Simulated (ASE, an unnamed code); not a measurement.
# ZnTeH4N2 (P2_1) (96 atoms): a short ab initio trajectory, part 2 of 3

Wanted: a short trajectory of ZnTeH4N2 (P2_1) (96 atoms) with its pair distributions.

unnamed code; Kohn-Sham DFT, LDA, PAW (set soft_2), plane waves.

The cell: 12 Zn, 12 Te, 48 H and 24 N. Spin–orbit coupling is left out.

So far. Step 2 (Single point at the start): Neighbours are counted within 1.27 Å (H-N), 1.60 Å (N-N), 2.48 Å (N-Zn), 3.04 Å (Te-Zn).

## (3) Dynamics started at 300 K

A Nosé–Hoover thermostat steers the temperature while disturbing the dynamics little. The time step is 0.5 fs, short enough for the stretching of bonds to hydrogen.

Contents of input.yaml:

```yaml
crystal:
  lattice:
    - [12.6666, 0.0, 0.0]
    - [0.0, 13.8114, 0.0]
    - [-1.13339, 0.0, 7.21462]
  atoms:
    [... the 96 atom lines of step 2 ...]
kpoints:
  mp_grid: { grid: [1, 1, 1] }
hamiltonian:
  xc: lda
scf:
  occupations: { method: fermi_dirac, width: 0.025 }
output:
  forces: true
md:
  timestep: 0.5
  n_steps: 144
  ensemble: nvt_nose_hoover
  temperature: 300
  initial_velocities: maxwell_boltzmann
  seed: 8754
```

Launch:

```bash
$ dft run input.yaml --threads 4 --pin off --max-ram 15872MiB --backend cpu --events-out ev --progress --plain --runs-dir out
```

Numbers of over 12 decimals in the logs are rounded to 6 here.

Log:

```text
Warning: md: disabling space-group detection — thermal motion breaks the input geometry's symmetry, so no spatial operation reduces the k-mesh or symmetrises the density; time reversal is kept, so that k and −k are solved as one point where they differ and the mesh holds both, and exact exchange and, on two spinor components, a DFT+U term hold to it where the run has them: [...]
[...]
Crystal: 96 atoms, lattice volume = 1262.151 Å³
Basis set: ecut = 420 eV, 24653 PW (Γ)
Bands: 348, of which v1, the nominal top of the filled ones, is band 252 counted from 1 (251 counted from 0)
Symmetry: 1 space group operations
k-points: 1
[...]
SCF iter   1: F=—  HF=-130620.570096 eV  |F-HF|=—  |Δ(HF+E_count)|=         —  Δρ=7.04e-3  dr2=3.52e-1  ethr=1.77e-3  ⟨swp⟩=6.0  Hψ=1501  notcnv=0  defer=64
[...]
SCF iter  10: F=-130620.438214 eV  HF=-130620.438214 eV  |F-HF|=2.56e-9  |Δ(HF+E_count)|=   2.33e-8  Δρ=7.23e-7  dr2=7.73e-9  ethr=1.90e-11  ⟨swp⟩=4.0  Hψ=1005  notcnv=0
SCF 1 converged in 10 iterations: F = -130620.438214 eV  dr2 = 7.73e-9
[...]
md step     0: t =     0.00 fs  T =   300.0 K  F+E_penalty+E_count = -130620.43821385 eV  E_kin = 3.683910 eV  conserved = -130616.75430388 eV  (10 SCF iters)
[... from here on, the SCF cycles and remarks between the steps are left out ...]
md step     1: t =     0.50 fs  T =   298.5 K  F+E_penalty+E_count = -130620.41892686 eV  E_kin = 3.665901 eV  conserved = -130616.75302549 eV  (8 SCF iters)
md step     2: t =     1.00 fs  T =   295.8 K  F+E_penalty+E_count = -130620.38309522 eV  E_kin = 3.632544 eV  conserved = -130616.75055243 eV  (8 SCF iters)
md step     3: t =     1.50 fs  T =   294.6 K  F+E_penalty+E_count = -130620.36612696 eV  E_kin = 3.617512 eV  conserved = -130616.74862000 eV  (8 SCF iters)
md step     4: t =     2.00 fs  T =   297.0 K  F+E_penalty+E_count = -130620.39553068 eV  E_kin = 3.647151 eV  conserved = -130616.74839127 eV  (8 SCF iters)
md step     5: t =     2.50 fs  T =   303.3 K  F+E_penalty+E_count = -130620.47369152 eV  E_kin = 3.724026 eV  conserved = -130616.74968533 eV  (4 SCF iters)
md step     6: t =     3.00 fs  T =   311.8 K  F+E_penalty+E_count = -130620.58010009 eV  E_kin = 3.828765 eV  conserved = -130616.75136083 eV  (4 SCF iters)
md step     7: t =     3.50 fs  T =   320.5 K  F+E_penalty+E_count = -130620.68783809 eV  E_kin = 3.935517 eV  conserved = -130616.75234496 eV  (4 SCF iters)
md step     8: t =     4.00 fs  T =   328.0 K  F+E_penalty+E_count = -130620.77961196 eV  E_kin = 4.027288 eV  conserved = -130616.75233267 eV  (3 SCF iters)
md step     9: t =     4.50 fs  T =   334.0 K  F+E_penalty+E_count = -130620.85295496 eV  E_kin = 4.101190 eV  conserved = -130616.75173973 eV  (4 SCF iters)
md step    10: t =     5.00 fs  T =   339.0 K  F+E_penalty+E_count = -130620.91467807 eV  E_kin = 4.163370 eV  conserved = -130616.75122535 eV  (8 SCF iters)
md step    11: t =     5.50 fs  T =   343.6 K  F+E_penalty+E_count = -130620.97126777 eV  E_kin = 4.219859 eV  conserved = -130616.75124007 eV  (4 SCF iters)
md step    12: t =     6.00 fs  T =   347.7 K  F+E_penalty+E_count = -130621.02214571 eV  E_kin = 4.270062 eV  conserved = -130616.75179653 eV  (4 SCF iters)
md step    13: t =     6.50 fs  T =   350.7 K  F+E_penalty+E_count = -130621.05939195 eV  E_kin = 4.306456 eV  conserved = -130616.75249556 eV  (4 SCF iters)
md step    14: t =     7.00 fs  T =   351.8 K  F+E_penalty+E_count = -130621.07352042 eV  E_kin = 4.320101 eV  conserved = -130616.75278867 eV  (4 SCF iters)
md step    15: t =     7.50 fs  T =   350.8 K  F+E_penalty+E_count = -130621.06141963 eV  E_kin = 4.308184 eV  conserved = -130616.75237723 eV  (4 SCF iters)
md step    16: t =     8.00 fs  T =   348.4 K  F+E_penalty+E_count = -130621.03044827 eV  E_kin = 4.277776 eV  conserved = -130616.75155156 eV  (4 SCF iters)
md step    17: t =     8.50 fs  T =   345.4 K  F+E_penalty+E_count = -130620.99370938 eV  E_kin = 4.241135 eV  conserved = -130616.75115831 eV  (4 SCF iters)
md step    18: t =     9.00 fs  T =   342.3 K  F+E_penalty+E_count = -130620.95759496 eV  E_kin = 4.203909 eV  conserved = -130616.75194465 eV  (4 SCF iters)
md step    19: t =     9.50 fs  T =   338.4 K  F+E_penalty+E_count = -130620.91138062 eV  E_kin = 4.155601 eV  conserved = -130616.75368769 eV  (5 SCF iters)
md step    20: t =    10.00 fs  T =   331.7 K  F+E_penalty+E_count = -130620.83089521 eV  E_kin = 4.073339 eV  conserved = -130616.75509308 eV  (8 SCF iters)
md step    21: t =    10.50 fs  T =   320.8 K  F+E_penalty+E_count = -130620.69729654 eV  E_kin = 3.939653 eV  conserved = -130616.75479706 eV  (4 SCF iters)
md step    22: t =    11.00 fs  T =   306.3 K  F+E_penalty+E_count = -130620.51655888 eV  E_kin = 3.760744 eV  conserved = -130616.75258721 eV  (4 SCF iters)
md step    23: t =    11.50 fs  T =   290.6 K  F+E_penalty+E_count = -130620.32224750 eV  E_kin = 3.568965 eV  conserved = -130616.74968741 eV  (4 SCF iters)
[...]
md step   137: t =    68.50 fs  T =   239.2 K  F+E_penalty+E_count = -130619.59326226 eV  E_kin = 2.937596 eV  conserved = -130616.74986712 eV  (4 SCF iters)
md step   138: t =    69.00 fs  T =   233.7 K  F+E_penalty+E_count = -130619.52151187 eV  E_kin = 2.869425 eV  conserved = -130616.74875609 eV  (4 SCF iters)
md step   139: t =    69.50 fs  T =   230.4 K  F+E_penalty+E_count = -130619.47807335 eV  E_kin = 2.828897 eV  conserved = -130616.74830580 eV  (5 SCF iters)
md step   140: t =    70.00 fs  T =   229.9 K  F+E_penalty+E_count = -130619.47005047 eV  E_kin = 2.823077 eV  conserved = -130616.74858220 eV  (8 SCF iters)
md step   141: t =    70.50 fs  T =   231.9 K  F+E_penalty+E_count = -130619.49359177 eV  E_kin = 2.848270 eV  conserved = -130616.74945790 eV  (4 SCF iters)
md step   142: t =    71.00 fs  T =   235.5 K  F+E_penalty+E_count = -130619.53563522 eV  E_kin = 2.891615 eV  conserved = -130616.75075248 eV  (4 SCF iters)
md step   143: t =    71.50 fs  T =   238.9 K  F+E_penalty+E_count = -130619.57676036 eV  E_kin = 2.933900 eV  conserved = -130616.75226564 eV  (5 SCF iters)
md step   144: t =    72.00 fs  T =   240.5 K  F+E_penalty+E_count = -130619.59468024 eV  E_kin = 2.953204 eV  conserved = -130616.75361946 eV  (8 SCF iters)
SCF converged after 8 iterations
Free energy (F): -130619.594680 eV
[...]
Internal energy: -130619.594680 eV  (E = F + TS)
E sigma→0 (E₀):  -130619.594680 eV
Fermi energy:    5.202112 eV
[...]
--- Forces (eV/Å), atoms counted from 1 ---
  atom   1  Zn     0.11073614    -0.38446286     0.15173964
  atom   2  Zn     0.17887019     0.29344990     0.26905365
  atom   3  Te    -0.36500627    -0.38269629    -0.48906676
  atom   4  Te     0.20034966    -0.53741358     0.17532032
  atom   5  H      0.00207128    -0.71805231    -0.18322725
  atom   6  H      0.40515006    -0.55199314    -0.10713970
  atom   7  H     -0.56926825     0.14592574    -0.61552588
  atom   8  H     -0.48111638     0.03974104    -0.25860569
  atom   9  H      0.26580931     0.48506250    -0.67983785
  atom  10  H     -0.16016917     0.77196096     0.60929083
  atom  11  H      0.12684205    -0.14637471     0.27367339
  atom  12  H     -0.21824122    -0.40112825     0.37792663
  atom  13  N     -2.00137274     1.54189070     0.43381415
  atom  14  N     -0.10302663     2.00070220    -1.56928785
[...]
atom  95  N      1.16854199    -1.41740441    -0.69827711
  atom  96  N     -0.98647749    -1.47331628     1.09717775
  max |Σ_I F_I| component: 8.04e-5 eV/Å
--- MD trajectory: 144 steps, t = 0.0 → 72.0 fs ---
  final state: T = 240.5 K   F+E_penalty+E_count = -130619.59468024 eV   E_kin = 2.953204 eV
  conserved energy: peak-to-peak 9.794e-3 eV (1.020e-4 eV/atom) over 72.0 fs
```

It took 17 min on 4 threads of Arm Neoverse V1, shared host; peak memory 1.5 GiB.

The program notes that it switched symmetry off.

The trajectory, sampled:

```tsv
time (fs)	T (K)	potential (meV/atom)	conserved (meV/atom)
0.0	300	0.0	0.00
5.0	339	-5.0	0.03
9.5	338	-4.9	0.01
14.5	256	5.6	0.03
19.0	297	0.3	0.01
24.0	284	2.0	0.00
29.0	262	4.8	0.01
33.5	269	4.0	0.03
38.5	236	8.2	0.06
43.0	236	8.3	0.05
48.0	234	8.7	0.07
53.0	230	9.4	0.05
57.5	218	11.0	0.04
62.5	264	5.3	0.01
67.0	255	6.7	0.01
72.0	240	8.8	0.01
```

Mean square displacement from the first frame to the last: Zn 0.028 Å², Te 0.020 Å², H 0.14 Å², N 0.073 Å².

The mean square displacement by time lag:

```tsv
time lag (fs)	H (Å²)	N (Å²)	Te (Å²)	Zn (Å²)
0.5	1.7e-4	1.2e-5	1.9e-6	2.6e-6
1.5	0.00149	1.1e-4	1.7e-5	2.4e-5
3.0	0.00554	4.3e-4	6.6e-5	9.3e-5
4.5	0.0111	9.3e-4	1.4e-4	2.1e-4
6.0	0.0170	0.00159	2.5e-4	3.6e-4
7.5	0.0228	0.00236	3.8e-4	5.5e-4
9.0	0.0285	0.00324	5.4e-4	7.7e-4
10.5	0.0342	0.00418	7.3e-4	0.00103
12.0	0.0398	0.00515	9.4e-4	0.00132
13.5	0.0448	0.00614	0.00117	0.00165
15.0	0.0482	0.00712	0.00143	0.00199
16.5	0.0497	0.00809	0.00169	0.00236
18.0	0.0494	0.00904	0.00198	0.00276
19.5	0.0483	0.0100	0.00229	0.00318
21.0	0.0475	0.0110	0.00262	0.00362
22.5	0.0476	0.0120	0.00297	0.00410
24.0	0.0485	0.0131	0.00334	0.00460
25.5	0.0498	0.0143	0.00373	0.00511
27.0	0.0509	0.0155	0.00415	0.00566
28.5	0.0520	0.0168	0.00458	0.00622
30.0	0.0537	0.0182	0.00504	0.00681
31.5	0.0564	0.0197	0.00552	0.00742
33.0	0.0602	0.0214	0.00602	0.00805
34.5	0.0646	0.0231	0.00654	0.00869
36.0	0.0687	0.0249	0.00706	0.00935
```

The drift taken off is the plain mean over atoms, not the centre of mass, so with hydrogen in the cell the heavy atoms' values at short lags are too large.

Over the second half of 72 fs the temperature averages 243 K with swings of 13 K r.m.s. The conserved energy stays within 0.10 meV/atom, peak to peak. From first frame to last H has the largest mean square displacement, 0.14 Å² at the end; the farthest move is 0.64 Å. The mean temperature of 243 K lies well off the 300 K of the input, so the thermostat hasn't yet brought the run to equilibrium. The run spans 0.07 ps, too short for its means to be equilibrium values.

## (4) Structure statistics late in the run

The g(r) is a mean over the second half.

Density 3.55 g/cm³, 13.15 Å³ an atom.

Mean of 14 frames. g(r), total and by pair (bins of 0.2 Å):

```tsv
r (Å)	total	H-H	H-N	H-Te	H-Zn	N-N	N-Te
0.90	0.30	0.00	1.21	0.00	0.00	0.00	0.00
1.10	4.53	0.00	18.12	0.00	0.00	0.00	0.00
1.30	0.18	0.00	0.00	0.00	0.00	2.85	0.00
1.50	0.52	0.27	0.00	0.00	0.00	7.26	0.00
1.70	0.86	3.44	0.00	0.00	0.00	0.00	0.00
1.90	0.56	0.04	1.77	0.00	0.00	0.00	0.00
2.10	1.15	0.32	3.41	0.00	0.00	0.00	0.00
2.30	0.41	0.94	0.58	0.00	0.21	0.00	0.00
2.50	1.05	1.84	0.24	0.33	2.26	0.00	0.00
2.70	1.15	1.47	0.18	1.73	1.44	0.00	0.00
2.90	0.90	1.80	0.16	1.50	0.59	0.00	0.00
3.10	0.56	1.27	0.55	0.46	0.07	0.19	0.00
3.30	0.66	1.09	0.89	0.49	0.26	1.06	0.00
3.50	0.98	0.91	1.48	0.93	1.18	0.88	1.00
3.70	1.19	0.66	1.27	1.56	1.31	0.64	4.99
3.90	1.24	0.77	1.50	1.44	1.06	1.32	3.73
4.10	1.45	1.23	1.42	1.56	0.78	2.20	1.64
4.30	1.35	1.02	1.36	1.39	0.91	1.77	1.28
4.50	1.02	0.79	0.86	1.33	0.71	1.41	0.53
4.70	0.75	0.63	0.57	1.01	0.80	1.25	0.58
4.90	0.73	0.60	0.39	0.96	1.33	0.58	0.82
5.10	0.94	0.85	0.50	1.40	1.90	0.72	0.84
5.30	1.06	0.90	0.83	1.14	2.11	0.55	0.86
5.50	1.02	0.88	0.93	1.05	1.31	0.52	1.60
5.70	0.94	0.95	0.88	1.08	0.97	0.31	1.52
5.90	0.86	0.95	0.88	0.47	1.39	0.64	0.64
6.10	0.84	0.77	0.76	0.70	1.47	0.63	0.08
6.30	0.90	0.78	0.80	0.95	1.19	0.93	0.54
```

## (5) Single point at the last frame

The last frame is solved once more, with the analyses that the dynamics left out.

Contents of input.yaml:

```yaml
crystal:
  lattice:
    - [12.6666, 0.0, 0.0]
    - [0.0, 13.8114, 0.0]
    - [-1.13339, 0.0, 7.21462]
  atoms:
    - { symbol: Zn, position: [0.24463, 0.4809, 0.55003] }
    - { symbol: Zn, position: [0.06546, 0.21127, 0.42208] }
    - { symbol: Te, position: [0.25788, 0.16805, 0.62922] }
    - { symbol: Te, position: [0.06737, 0.41345, 0.35808] }
    [... 86 atom lines left out ...]
    - { symbol: H, position: [0.93603, 0.945, 0.07468] }
    - { symbol: H, position: [0.75391, 0.6877, 0.935] }
    - { symbol: "N", position: [0.96925, 0.90699, 0.8173] }
    - { symbol: "N", position: [0.72256, 0.66037, 0.20322] }
    - { symbol: "N", position: [0.89762, 0.94917, 0.93841] }
    - { symbol: "N", position: [0.79385, 0.6942, 0.06871] }
kpoints:
  mp_grid: { grid: [1, 1, 2] }
hamiltonian:
  xc: lda
scf:
  occupations: { method: fermi_dirac, width: 0.025 }
output:
  forces: true
  stress: true
  populations: intrinsic
  dos:
    method: { smearing: { sigma: 0.1 } }
    de: 0.1
    projected: { site_lists: { H: [H], "N": ["N"], Te: [Te], Zn: [Zn] } }
  eigenvalues: true
  write_density: true
  write_potential: true
  volumetric_format: npy
```

Log:

```text
[...]
Crystal: 96 atoms, lattice volume = 1262.151 Å³
Basis set: ecut = 420 eV, 24653 PW (Γ)
Bands: 348, of which v1, the nominal top of the filled ones, is band 252 counted from 1 (251 counted from 0)
Symmetry: 1 space group operations
[...]
k-points: 2
[...]
SCF iter   1: F=—  HF=-130620.201457 eV  |F-HF|=—  |Δ(HF+E_count)|=         —  Δρ=7.47e-3  dr2=4.90e-1  ethr=1.77e-3  ⟨swp⟩=6.0  Hψ=2999  notcnv=0  defer=129
[...]
SCF iter  10: F=-130620.022524 eV  HF=-130620.022524 eV  |F-HF|=1.33e-8  |Δ(HF+E_count)|=   1.59e-7  Δρ=2.01e-6  dr2=4.69e-8  ethr=1.98e-11  ⟨swp⟩=16.0  Hψ=6318  notcnv=0
SCF 1 converged in 10 iterations: F = -130620.022524 eV  dr2 = 4.69e-8
[...]
SCF converged after 10 iterations
Free energy (F): -130620.022524 eV
[...]
Internal energy: -130620.022524 eV  (E = F + TS)
E sigma→0 (E₀):  -130620.022524 eV
Fermi energy:    5.207113 eV
[...]
--- Forces (eV/Å), atoms counted from 1 ---
  atom   1  Zn     0.12014518    -0.37619351     0.09464001
  atom   2  Zn     0.20518786     0.31427062     0.34452531
  atom   3  Te    -0.31476074    -0.39084209    -0.48432627
  atom   4  Te     0.16474393    -0.58740799     0.14305078
  atom   5  H     -0.00125277    -0.74368795    -0.17106673
  atom   6  H      0.40805486    -0.59393017    -0.12431152
  atom   7  H     -0.58288775     0.16137431    -0.63355339
  atom   8  H     -0.45922160     0.06538548    -0.22683436
  atom   9  H      0.27818900     0.47283422    -0.67676604
  atom  10  H     -0.17769904     0.78756593     0.60789861
  atom  11  H      0.10073869    -0.13622208     0.33373912
  atom  12  H     -0.18690183    -0.39487601     0.29457634
  atom  13  N     -1.90547012     1.50520332     0.54930068
  atom  14  N     -0.30723371     1.98117115    -1.69738080
[...]
atom  95  N      1.10898864    -1.34192619    -0.70511241
  atom  96  N     -0.96171997    -1.43919037     1.13791511
  max |Σ_I F_I| component: 1.72e-4 eV/Å
--- Stress (GPa, compression-positive) ---
       -4.626758       0.024281       0.597839
        0.024281      -0.897169      -0.329898
        0.597839      -0.329898      -2.729364
  P = ⅓ Tr σ = -2.7511 GPa (-27.511 kbar)
--- Band table (eV) ---
[...]
--- intrinsic populations: 96 sites ---
  site symbol       q [e]
     0     Zn     10.8212
     1     Zn     10.8506
     2     Te     17.1535
[...]
95      N      5.5615
  spilling = 0.000000 (of n_electrons = 504.000000)
```

Elapsed: 51 s, on 4 threads; peak memory 3.9 GiB; 3.3 min of CPU time.

Numbers from this run:

* free energy: -130620.0225 eV
* free energy per atom: -1360.6252 eV/atom
* SCF cycles: 10
* pressure: -2.751 GPa
* r.m.s. force component: 0.7331 eV/Å
* longest force: 3.712 eV/Å
* Fermi energy: 5.207 eV
* gap (highest filled to lowest empty level): 1.98 eV

Length of the force by element:

```tsv
element	coordination	atoms	mean length of the force (eV/Å)	spread	least	most
H	all	48	0.794	0.466	0.183	2.69
N	all	24	1.98	0.615	0.732	3.71
Te	all	12	0.623	0.292	0.194	1.26
Zn	all	12	0.576	0.312	0.208	1.39
```

[end of part 2 of 3]

[Logs are printed without paths, hosts, clocks, repeated set-up lines and the standing remarks that a program may print on its own settings, such as how far it seeks lower states.]

[Hosts, paths, dates, database ids (printed as entryN), source tags and the programs' standing remarks are cut or masked in the printed files.]
